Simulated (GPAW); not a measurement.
# FeHO2 (P2_1): the O K absorption edge, part 2 of 3

Aim: the near-edge shape at the O K edge of FeHO2 (P2_1), and what the core hole does to it.

GPAW 26.7.0; X-ray absorption from dipole matrix elements to empty bands, plane-wave PAW LDA+U.

So far. Step 4 (Spectrum without a core hole, O atom 5): Main maxima below 24 eV (height): 0.7 eV (1.39), 1.9 eV (1.93) and 11.6 eV (2.01). 

### 6. Spectrum with FCH, O atom 3

The holes are 5.0 Å apart. In GPAW the data set carries the hole's charge, so charge=0 means a charged cell and charge=-1 a neutral one. The excited electron is left out and a uniform background balances the charge. After the field has converged, empty bands are computed with the density fixed and the dipole matrix elements are summed.

Input file xas.py:

```python
import numpy as np
from ase import Atoms
from ase.parallel import parprint, paropen
from gpaw import GPAW, PW, FermiDirac, Mixer, MixerDif, setup_paths
from gpaw.test import gen
setup_paths.insert(0, '.')
gen('O', name='fch1s', xcname='LDA', corehole=(1, 0, 1), write_xml=True)
from gpaw.mpi import world
world.barrier()

atoms = Atoms('Fe4O8H4',
    cell=[[-3.05396815, 3.93189052, 0],
     [-3.05396815, -3.93189052, 0],
     [1.52762183, 0, 6.15132029]],
    scaled_positions=[[0.78729342, 0.53478827, 0.14513776],
     [0.28729342, 0.03478828, 0.14513776],
     [0.71521172, 0.96270658, 0.85486224],
     [0.21521173, 0.46270658, 0.85486224],
     [0.09086079, 0.83877319, 0.35895852],
     [0.59086079, 0.33877319, 0.35895852],
     [0.41122681, 0.65913921, 0.64104148],
     [0.91122681, 0.15913921, 0.64104148],
     [0.47909626, 0.22867987, 0.91600252],
     [0.97909625, 0.72867987, 0.91600252],
     [0.02132014, 0.27090375, 0.08399748],
     [0.52132013, 0.77090375, 0.08399748],
     [0.02128632, 0.96193246, 0.46552157],
     [0.52128633, 0.46193247, 0.46552157],
     [0.28806753, 0.72871368, 0.53447843],
     [0.78806754, 0.22871368, 0.53447843]],
    magmoms=[4.0, 4.0, -4.0, -4.0, 0.0, 0.0, 0.0, 0.0, 0.0, 0.0, 0.0, 0.0, 0.0, 0.0, 0.0, 0.0],
    pbc=True)
atoms.calc = calc = GPAW(legacy_gpaw=True, mode=PW(500, force_complex_dtype=True), xc='LDA', setups={'Fe': ':d,4', 4: 'fch1s'},
    kpts={'size': (3, 3, 2), 'gamma': True}, occupations=FermiDirac(0.02),
    charge=0, mixer=MixerDif(0.05, 8, 50), maxiter=150,
    convergence={'density': 0.0001, 'eigenstates': 1e-6}, txt='scf.txt')
energy = atoms.get_potential_energy() + calc.get_reference_energy()
ef = calc.get_fermi_level()
out = dict(energy=energy, fermi=ef, forces=atoms.get_forces().tolist(), magmoms=atoms.get_magnetic_moments().tolist())
parprint(f'all-electron energy {energy:.4f} eV, Fermi level {ef:.4f} eV')
ev = np.array([[calc.get_eigenvalues(k, s) for k in range(len(calc.get_ibz_k_points()))] for s in range(calc.get_number_of_spins())])
out['homo'], out['lumo'], out['counts'] = ev[ev < ef].max(), ev[ev > ef].min(), sorted(set((ev < ef).sum((0, 2)).tolist()))
out['filled'] = (ev[:, 0] < ef).sum(1).tolist()

from ase.units import Ha
from gpaw.xas import dipole_matrix_elements
nb = int(calc.get_number_of_electrons() / 2) + 111
top, nb = nb, nb + 8 + nb // 12
nscf = calc.fixed_density(kpts={'size': (3, 3, 3), 'gamma': True}, nbands=nb,
    convergence={'bands': top, 'eigenstates': 5e-3}, maxiter=60, txt='nscf.txt')
cell = atoms.cell.array
ops = [cell.T @ U.T @ np.linalg.inv(cell.T) for U in nscf.wfs.kd.symmetry.op_scc]
filled = [42, 42]  # bands filled in the ground state, by spin
E = np.arange(-6, 34, 0.1)
fwhm = np.interp(E, [4, 25], [0.9, 3.5])
Y, X, zero, highest = 0, 0, 1e9, 1e9
for spin in range(nscf.get_number_of_spins()):
    wfs = nscf.wfs
    mine = wfs.bd.get_slice()  # this rank's bands
    A = dipole_matrix_elements(wfs.setups[4])
    eps = np.zeros((wfs.kd.nibzkpts, nb))
    d = np.zeros((3, A.shape[1], wfs.kd.nibzkpts, nb), complex)
    for kpt in wfs.kpt_u:
        if kpt.s == spin and 4 in kpt.P_ani:
            eps[kpt.k, mine] = kpt.eps_n * Ha
            d[:, :, kpt.k, mine] = (kpt.weight * wfs.nspins / 2) ** 0.5 * np.inner(A, kpt.P_ani[4])
    world.sum(eps)
    world.sum(d)
    T = np.einsum('amkn,bmkn->abkn', d, d.conj()).real
    T = sum(np.einsum('ai,ijkn,bj->abkn', R, T, R) for R in ops) / len(ops)
    empty = np.ones_like(eps, bool) & (np.arange(nb) >= filled[spin])
    zero, highest = min(zero, eps[empty].min()), min(highest, eps[:, top - 1].min())
    lines = [(eps, T, empty)] if spin == 0 else lines + [(eps, T, empty)]
for eps, T, empty in lines:
    f = np.einsum('aakn->akn', T).reshape(3, -1)
    x = eps.ravel() - zero
    w = np.interp(x, E, fwhm) / 2.35482
    g = np.exp(-0.5 * ((E[:, None] - x) / w) ** 2) / (w * (2 * np.pi) ** 0.5)
    Y = Y + (f * empty.ravel()) @ g.T
    X = X + (f * ~empty.ravel()) @ g.T
out.update(E=E.round(2).tolist(), xas=Y.tolist(), xes=X.tolist(), zero=zero, valid=highest - zero, nk=len(eps), nb=nb)
for i in range(0, len(E), 10):
    parprint(f'{E[i]:7.2f}', *(f'{v:10.3e}' for v in Y[:, i]))
import json
with paropen('out.json', 'w') as f:
    json.dump(out, f)
```

Command:

```console
OMP_NUM_THREADS=1 mpirun -n 4 gpaw python xas.py
```

The job ended after 2.2 min (4 MPI ranks of Intel Xeon Platinum 8375C at 2.90GHz (Ice Lake), shared host; peak memory 0.5 GiB; 8.9 min of CPU time).

The O K spectrum, O atom 3, full core hole (charged cell) (energy from the lowest empty level; intensity scaled to a mean of 1 over the first 20 eV; polarised curves are means over the symmetry-equivalent atoms):

| E (eV) | isotropic | ε ∥ x | ε ∥ y | ε ∥ z |
| --- | --- | --- | --- | --- |
| -2.0 | 0.00 | 0.00 | 0.00 | 0.00 |
| -1.5 | 0.00 | 0.00 | 0.00 | 0.00 |
| -1.0 | 0.00 | 0.00 | 0.00 | 0.00 |
| -0.5 | 0.04 | 0.03 | 0.05 | 0.04 |
| 0.0 | 0.24 | 0.20 | 0.31 | 0.21 |
| 0.5 | 0.47 | 0.46 | 0.50 | 0.45 |
| 1.0 | 0.64 | 0.92 | 0.27 | 0.73 |
| 1.5 | 0.73 | 1.33 | 0.14 | 0.72 |
| 2.0 | 0.34 | 0.58 | 0.14 | 0.29 |
| 2.5 | 0.11 | 0.13 | 0.09 | 0.12 |
| 3.0 | 0.05 | 0.04 | 0.05 | 0.06 |
| 3.5 | 0.11 | 0.11 | 0.11 | 0.12 |
| 4.0 | 0.27 | 0.26 | 0.32 | 0.23 |
| 4.5 | 0.38 | 0.29 | 0.48 | 0.37 |
| 5.0 | 0.49 | 0.40 | 0.52 | 0.57 |
| 5.5 | 0.96 | 0.97 | 0.99 | 0.93 |
| 6.0 | 1.73 | 1.82 | 2.01 | 1.38 |
| 6.5 | 2.10 | 2.07 | 2.45 | 1.78 |
| 7.0 | 2.17 | 2.16 | 2.24 | 2.11 |
| 7.5 | 2.37 | 2.23 | 2.59 | 2.28 |
| 8.0 | 2.61 | 2.11 | 3.28 | 2.44 |
| 8.5 | 2.75 | 1.97 | 3.20 | 3.06 |
| 9.0 | 2.80 | 1.80 | 2.78 | 3.82 |
| 9.5 | 2.71 | 1.63 | 2.69 | 3.81 |
| 10.0 | 2.35 | 1.42 | 2.61 | 3.01 |
| 10.5 | 1.86 | 1.14 | 2.22 | 2.20 |
| 11.0 | 1.46 | 0.91 | 1.71 | 1.77 |
| 11.5 | 1.20 | 0.78 | 1.29 | 1.53 |
| 12.0 | 1.00 | 0.69 | 1.02 | 1.29 |
| 12.5 | 0.83 | 0.61 | 0.84 | 1.05 |
| 13.0 | 0.70 | 0.53 | 0.73 | 0.85 |
| 13.5 | 0.62 | 0.48 | 0.68 | 0.70 |
| 14.0 | 0.57 | 0.46 | 0.66 | 0.59 |
| 14.5 | 0.54 | 0.50 | 0.62 | 0.51 |
| 15.0 | 0.53 | 0.60 | 0.53 | 0.45 |
| 15.5 | 0.51 | 0.72 | 0.42 | 0.39 |
| 16.0 | 0.50 | 0.82 | 0.33 | 0.35 |
| 16.5 | 0.48 | 0.85 | 0.27 | 0.32 |
| 17.0 | 0.45 | 0.80 | 0.25 | 0.31 |
| 17.5 | 0.42 | 0.70 | 0.25 | 0.32 |
| 18.0 | 0.41 | 0.57 | 0.29 | 0.35 |
| 18.5 | 0.40 | 0.46 | 0.35 | 0.39 |
| 19.0 | 0.41 | 0.38 | 0.43 | 0.42 |
| 19.5 | 0.44 | 0.35 | 0.53 | 0.44 |
| 20.0 | 0.47 | 0.36 | 0.61 | 0.45 |
| 20.5 | 0.51 | 0.41 | 0.66 | 0.47 |
| 21.0 | 0.55 | 0.48 | 0.67 | 0.49 |
| 21.5 | 0.57 | 0.56 | 0.64 | 0.52 |
| 22.0 | 0.59 | 0.64 | 0.60 | 0.54 |
| 22.5 | 0.61 | 0.70 | 0.57 | 0.55 |
| 23.0 | 0.61 | 0.75 | 0.55 | 0.55 |
| 23.5 | 0.62 | 0.77 | 0.54 | 0.55 |
| 24.0 | 0.62 | 0.78 | 0.55 | 0.54 |
| 24.5 | 0.62 | 0.78 | 0.56 | 0.53 |
| 25.0 | 0.62 | 0.77 | 0.56 | 0.52 |
| 25.5 | 0.61 | 0.76 | 0.55 | 0.51 |
| 26.0 | 0.61 | 0.77 | 0.54 | 0.51 |
| 26.5 | 0.61 | 0.79 | 0.54 | 0.51 |
| 27.0 | 0.63 | 0.83 | 0.55 | 0.53 |
| 27.5 | 0.67 | 0.89 | 0.57 | 0.56 |
| 28.0 | 0.73 | 0.97 | 0.63 | 0.60 |
| 28.5 | 0.81 | 1.05 | 0.71 | 0.66 |
| 29.0 | 0.89 | 1.14 | 0.81 | 0.73 |
| 29.5 | 0.99 | 1.23 | 0.92 | 0.81 |
| 30.0 | 1.07 | 1.29 | 1.05 | 0.88 |
| 30.5 | 1.15 | 1.33 | 1.16 | 0.95 |
| 31.0 | 1.19 | 1.33 | 1.26 | 0.99 |
| 31.5 | 1.21 | 1.30 | 1.32 | 1.02 |
| 32.0 | 1.21 | 1.24 | 1.35 | 1.03 |

Main maxima below 24 eV (height): 1.3 eV (0.76) and 9.1 eV (2.80). 

The hole costs E(hole) − E(ground) = 520.54 eV, and the lowest empty level of the hole cell on the spectrum's mesh lies at 5.23 eV, which puts the zero at 525.78 eV.

### 7. Spectrum with FCH, O atom 5

The holes are 5.0 Å apart. The excited electron is left out and a uniform background balances the charge. After the field has converged, empty bands are computed with the density fixed and the dipole matrix elements are summed.

xas.py, as its differences from that of step 6:

```diff
@@ -32,3 +32,3 @@
     pbc=True)
-atoms.calc = calc = GPAW(legacy_gpaw=True, mode=PW(500, force_complex_dtype=True), xc='LDA', setups={'Fe': ':d,4', 4: 'fch1s'},
+atoms.calc = calc = GPAW(legacy_gpaw=True, mode=PW(500, force_complex_dtype=True), xc='LDA', setups={'Fe': ':d,4', 8: 'fch1s'},
     kpts={'size': (3, 3, 2), 'gamma': True}, occupations=FermiDirac(0.02),
@@ -59,3 +59,3 @@
     mine = wfs.bd.get_slice()  # this rank's bands
-    A = dipole_matrix_elements(wfs.setups[4])
+    A = dipole_matrix_elements(wfs.setups[8])
     eps = np.zeros((wfs.kd.nibzkpts, nb))
@@ -63,5 +63,5 @@
     for kpt in wfs.kpt_u:
-        if kpt.s == spin and 4 in kpt.P_ani:
+        if kpt.s == spin and 8 in kpt.P_ani:
             eps[kpt.k, mine] = kpt.eps_n * Ha
-            d[:, :, kpt.k, mine] = (kpt.weight * wfs.nspins / 2) ** 0.5 * np.inner(A, kpt.P_ani[4])
+            d[:, :, kpt.k, mine] = (kpt.weight * wfs.nspins / 2) ** 0.5 * np.inner(A, kpt.P_ani[8])
     world.sum(eps)
```

It took 2.5 min on 4 MPI ranks; peak memory 0.51 GiB.

The O K spectrum, O atom 5, full core hole (charged cell) (energy from the lowest empty level; intensity scaled to a mean of 1 over the first 20 eV; polarised curves are means over the symmetry-equivalent atoms):

| E (eV) | isotropic | ε ∥ x | ε ∥ y | ε ∥ z |
| --- | --- | --- | --- | --- |
| -2.0 | 0.00 | 0.00 | 0.00 | 0.00 |
| -1.5 | 0.00 | 0.00 | 0.00 | 0.00 |
| -1.0 | 0.00 | 0.00 | 0.00 | 0.00 |
| -0.5 | 0.08 | 0.07 | 0.06 | 0.10 |
| 0.0 | 0.53 | 0.60 | 0.35 | 0.64 |
| 0.5 | 1.03 | 1.32 | 0.58 | 1.18 |
| 1.0 | 1.14 | 1.19 | 0.88 | 1.35 |
| 1.5 | 1.47 | 1.31 | 1.72 | 1.37 |
| 2.0 | 1.09 | 0.82 | 1.81 | 0.65 |
| 2.5 | 0.37 | 0.26 | 0.69 | 0.16 |
| 3.0 | 0.04 | 0.04 | 0.06 | 0.02 |
| 3.5 | 0.04 | 0.03 | 0.03 | 0.07 |
| 4.0 | 0.12 | 0.12 | 0.13 | 0.11 |
| 4.5 | 0.23 | 0.20 | 0.30 | 0.18 |
| 5.0 | 0.34 | 0.23 | 0.40 | 0.38 |
| 5.5 | 0.44 | 0.36 | 0.34 | 0.62 |
| 6.0 | 0.68 | 0.57 | 0.57 | 0.91 |
| 6.5 | 1.10 | 0.96 | 1.09 | 1.25 |
| 7.0 | 1.51 | 1.47 | 1.48 | 1.60 |
| 7.5 | 1.78 | 1.75 | 1.81 | 1.78 |
| 8.0 | 1.93 | 1.74 | 2.25 | 1.80 |
| 8.5 | 2.13 | 1.92 | 2.61 | 1.87 |
| 9.0 | 2.35 | 2.40 | 2.69 | 1.95 |
| 9.5 | 2.44 | 2.71 | 2.71 | 1.88 |
| 10.0 | 2.34 | 2.57 | 2.74 | 1.70 |
| 10.5 | 2.07 | 2.14 | 2.53 | 1.56 |
| 11.0 | 1.78 | 1.73 | 2.09 | 1.51 |
| 11.5 | 1.54 | 1.49 | 1.67 | 1.47 |
| 12.0 | 1.36 | 1.36 | 1.36 | 1.36 |
| 12.5 | 1.18 | 1.19 | 1.16 | 1.18 |
| 13.0 | 0.99 | 0.96 | 1.02 | 0.98 |
| 13.5 | 0.83 | 0.73 | 0.94 | 0.81 |
| 14.0 | 0.73 | 0.57 | 0.90 | 0.71 |
| 14.5 | 0.68 | 0.52 | 0.85 | 0.66 |
| 15.0 | 0.66 | 0.53 | 0.79 | 0.65 |
| 15.5 | 0.65 | 0.58 | 0.72 | 0.66 |
| 16.0 | 0.64 | 0.61 | 0.65 | 0.65 |
| 16.5 | 0.61 | 0.61 | 0.59 | 0.62 |
| 17.0 | 0.56 | 0.58 | 0.55 | 0.56 |
| 17.5 | 0.52 | 0.51 | 0.54 | 0.52 |
| 18.0 | 0.50 | 0.43 | 0.55 | 0.50 |
| 18.5 | 0.48 | 0.36 | 0.57 | 0.52 |
| 19.0 | 0.49 | 0.31 | 0.58 | 0.57 |
| 19.5 | 0.49 | 0.30 | 0.56 | 0.62 |
| 20.0 | 0.51 | 0.32 | 0.52 | 0.68 |
| 20.5 | 0.52 | 0.36 | 0.48 | 0.71 |
| 21.0 | 0.52 | 0.41 | 0.43 | 0.72 |
| 21.5 | 0.52 | 0.46 | 0.39 | 0.70 |
| 22.0 | 0.50 | 0.48 | 0.35 | 0.67 |
| 22.5 | 0.48 | 0.49 | 0.33 | 0.62 |
| 23.0 | 0.47 | 0.49 | 0.32 | 0.59 |
| 23.5 | 0.47 | 0.50 | 0.33 | 0.57 |
| 24.0 | 0.49 | 0.53 | 0.36 | 0.58 |
| 24.5 | 0.52 | 0.57 | 0.40 | 0.60 |
| 25.0 | 0.57 | 0.62 | 0.44 | 0.63 |
| 25.5 | 0.61 | 0.68 | 0.48 | 0.67 |
| 26.0 | 0.65 | 0.73 | 0.52 | 0.71 |
| 26.5 | 0.70 | 0.78 | 0.56 | 0.75 |
| 27.0 | 0.74 | 0.84 | 0.60 | 0.78 |
| 27.5 | 0.79 | 0.92 | 0.66 | 0.80 |
| 28.0 | 0.85 | 1.02 | 0.72 | 0.81 |
| 28.5 | 0.92 | 1.14 | 0.80 | 0.80 |
| 29.0 | 0.98 | 1.26 | 0.89 | 0.80 |
| 29.5 | 1.04 | 1.35 | 0.99 | 0.79 |
| 30.0 | 1.09 | 1.40 | 1.08 | 0.79 |
| 30.5 | 1.12 | 1.39 | 1.16 | 0.81 |
| 31.0 | 1.13 | 1.33 | 1.21 | 0.85 |
| 31.5 | 1.13 | 1.24 | 1.24 | 0.89 |
| 32.0 | 1.11 | 1.15 | 1.24 | 0.94 |

Main maxima below 24 eV (height): 1.5 eV (1.47) and 9.5 eV (2.44). 

The hole costs E(hole) − E(ground) = 519.60 eV, and the lowest empty level of the hole cell on the spectrum's mesh lies at 5.12 eV, which puts the zero at 524.72 eV.

### 8. Excitation energy, O atom 3

With the excited electron kept in the cell the system stays neutral, and the energy difference is an excitation energy by itself. In a small cell that electron takes up a good share of the lowest empty band, or all of one, which shifts the value from the true onset.

Changed against the first core-hole run: core hole to XCH, with the smearing that suits a partly filled band.

Input file scf.py:

```python
import numpy as np
from ase import Atoms
from ase.parallel import parprint, paropen
from gpaw import GPAW, PW, FermiDirac, Mixer, MixerDif, setup_paths
from gpaw.test import gen
setup_paths.insert(0, '.')
gen('O', name='fch1s', xcname='LDA', corehole=(1, 0, 1), write_xml=True)
from gpaw.mpi import world
world.barrier()

atoms = Atoms('Fe4O8H4',
    cell=[[-3.05396815, 3.93189052, 0],
     [-3.05396815, -3.93189052, 0],
     [1.52762183, 0, 6.15132029]],
    scaled_positions=[[0.78729342, 0.53478827, 0.14513776],
     [0.28729342, 0.03478828, 0.14513776],
     [0.71521172, 0.96270658, 0.85486224],
     [0.21521173, 0.46270658, 0.85486224],
     [0.09086079, 0.83877319, 0.35895852],
     [0.59086079, 0.33877319, 0.35895852],
     [0.41122681, 0.65913921, 0.64104148],
     [0.91122681, 0.15913921, 0.64104148],
     [0.47909626, 0.22867987, 0.91600252],
     [0.97909625, 0.72867987, 0.91600252],
     [0.02132014, 0.27090375, 0.08399748],
     [0.52132013, 0.77090375, 0.08399748],
     [0.02128632, 0.96193246, 0.46552157],
     [0.52128633, 0.46193247, 0.46552157],
     [0.28806753, 0.72871368, 0.53447843],
     [0.78806754, 0.22871368, 0.53447843]],
    magmoms=[4.0, 4.0, -4.0, -4.0, 0.0, 0.0, 0.0, 0.0, 0.0, 0.0, 0.0, 0.0, 0.0, 0.0, 0.0, 0.0],
    pbc=True)
atoms.calc = calc = GPAW(legacy_gpaw=True, mode=PW(500, force_complex_dtype=True), xc='LDA', setups={'Fe': ':d,4', 4: 'fch1s'},
    kpts={'size': (3, 3, 2), 'gamma': True}, occupations=FermiDirac(0.04),
    charge=-1, mixer=MixerDif(0.05, 8, 50), maxiter=150,
    convergence={'density': 0.0001, 'eigenstates': 1e-6}, txt='scf.txt')
energy = atoms.get_potential_energy() + calc.get_reference_energy()
ef = calc.get_fermi_level()
out = dict(energy=energy, fermi=ef, forces=atoms.get_forces().tolist(), magmoms=atoms.get_magnetic_moments().tolist())
parprint(f'all-electron energy {energy:.4f} eV, Fermi level {ef:.4f} eV')
ev = np.array([[calc.get_eigenvalues(k, s) for k in range(len(calc.get_ibz_k_points()))] for s in range(calc.get_number_of_spins())])
out['homo'], out['lumo'], out['counts'] = ev[ev < ef].max(), ev[ev > ef].min(), sorted(set((ev < ef).sum((0, 2)).tolist()))
out['filled'] = (ev[:, 0] < ef).sum(1).tolist()
import json
with paropen('out.json', 'w') as f:
    json.dump(out, f)
```

Command:

```console
OMP_NUM_THREADS=1 mpirun -n 4 gpaw python scf.py
```

Run time: 5.5 min. Hardware: 4 MPI ranks; peak memory 0.24 GiB.

The iterations didn't settle within their limit, so this step gives no result.

### 9. Cell without a hole, the energy reference

The cell and mesh change for the next run, so it gets a reference energy of its own.

Input file scf.py:

```python
import numpy as np
from ase import Atoms
from ase.parallel import parprint, paropen
from gpaw import GPAW, PW, FermiDirac, Mixer, MixerDif, setup_paths
from gpaw.test import gen
setup_paths.insert(0, '.')
gen('O', name='nch1s', xcname='LDA', corehole=(1, 0, 0), write_xml=True)
from gpaw.mpi import world
world.barrier()

atoms = Atoms('Fe2O4H2',
    cell=[[3.05396815, 0, 0],
     [0, 3.93189052, 0],
     [-1.52634632, 0, 6.15132029]],
    scaled_positions=[[0.82305606, 0.25250515, 0.14513776],
     [0.17694394, 0.75250515, 0.85486224],
     [0.42932454, 0.2520876, 0.35895852],
     [0.57067546, 0.7520876, 0.64104148],
     [0.2082264, 0.25041639, 0.91600252],
     [0.7917736, 0.75041639, 0.08399748],
     [0.48230278, 0.05935386, 0.46552157],
     [0.51769722, 0.55935386, 0.53447843]],
    magmoms=[4.0, -4.0, 0.0, 0.0, 0.0, 0.0, 0.0, 0.0],
    pbc=True)
atoms.calc = calc = GPAW(legacy_gpaw=True, mode=PW(500, force_complex_dtype=True), xc='LDA', setups={'Fe': ':d,4', 2: 'nch1s'},
    kpts={'size': (4, 3, 2), 'gamma': True}, occupations=FermiDirac(0.02),
    charge=0, mixer=MixerDif(0.05, 8, 50), maxiter=150,
    convergence={'density': 0.0001, 'eigenstates': 1e-6}, txt='scf.txt')
energy = atoms.get_potential_energy() + calc.get_reference_energy()
ef = calc.get_fermi_level()
out = dict(energy=energy, fermi=ef, forces=atoms.get_forces().tolist(), magmoms=atoms.get_magnetic_moments().tolist())
parprint(f'all-electron energy {energy:.4f} eV, Fermi level {ef:.4f} eV')
ev = np.array([[calc.get_eigenvalues(k, s) for k in range(len(calc.get_ibz_k_points()))] for s in range(calc.get_number_of_spins())])
out['homo'], out['lumo'], out['counts'] = ev[ev < ef].max(), ev[ev > ef].min(), sorted(set((ev < ef).sum((0, 2)).tolist()))
out['filled'] = (ev[:, 0] < ef).sum(1).tolist()
import json
with paropen('out.json', 'w') as f:
    json.dump(out, f)
```

Run time: 26 s. Hardware: 4 MPI ranks; peak memory 0.24 GiB; 1.7 min of CPU time.

(Continued in part 3 of 3.)

[Logs are printed without paths, hosts, clocks, repeated set-up lines and the standing remarks that a program may print on its own settings, such as how far it seeks lower states.]

[Hosts, paths, dates, database ids (printed as entryN), source tags and the programs' standing remarks are cut or masked in the printed files.]

[Lists of maxima count a maximum above −3 eV only where it reaches 4 % of the highest in the window and stands out from its surroundings by 2 % of it (1.5 % where it reaches 55 %); shoulders and weaker maxima are passed over, and of the rest the first, up to two pre-edge ones and the few strongest are named.]
